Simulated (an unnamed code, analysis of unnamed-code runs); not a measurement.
## MnBr2 (P-3m1): does an added hole stay on Mn?

The cell holds 72 atoms: 24 Mn and 48 Br. Cell: a = 13.379 Å, b = 13.379 Å, c = 13.118 Å, α = 90.0°, β = 90.0°, γ = 120.0°. It derives from MnBr2 (space group P-3m1). Nearest the centre at fractional (0.583, 0.667, 0.500): Br68 at 1.88 Å, Br61 at 1.89 Å, Mn64 at 1.93 Å, Mn65 at 1.93 Å, Br33 at 3.32 Å, Br67 at 3.32 Å, Br62 at 3.32 Å, Br63 at 3.32 Å. The cell carries charge +1.

- method: plane-wave PAW DFT, PBEsol+U; relaxation of all atoms of a supercell at fixed charge in a uniform background; PAW set soft_1 (and 2 further levels or steps)
- program: the unnamed code and analysis of the unnamed code runs 0.2.0
- settings of one run: cutoff 420 eV, 1×1×1 k-mesh, smearing width 0.01 eV, sites (63, 64), host order ferromagnetic, high spin, PAW set soft 1, cell from the host's, relaxed in a run of its own, Hubbard terms Mn d U_eff 5 eV
- cost: 2 runs, 6.5 min in all on 4 threads of Arm Neoverse V2, shared host (the runs of this entry)
- notes: The cell carries charge +1 in a uniform background. The run is spin-polarised, with a total moment of 119.00 μB a cell (absolute 119.10). One k-point samples the zone, so gaps and level spacings can miss the band edges. Limits: sampling at the zone centre alone can move energies of charged and open-shell states by tenths of an eV or more in cells of this size; gap and trapping depend on the U chosen (Mn d 5.0 eV).
- carrier trapped on the chosen site: no
- size of the moment change on that site: 0.01 μB

With PBEsol+U (5 eV) (Mn d 5.0 eV) the hole does not stay on the chosen Mn atom: it is spread over more than 30 atoms in effect, so no hop between such sites was computed. The magnetic order was assumed and need not be the ground state; parallel spins on neighbours help a carrier to spread. The search for lower electronic states was switched off. Another U, a hybrid or another start may give another answer.

[Hosts, paths, dates, database ids (printed as entryN), source tags and the programs' standing remarks are cut or masked in the printed files.]
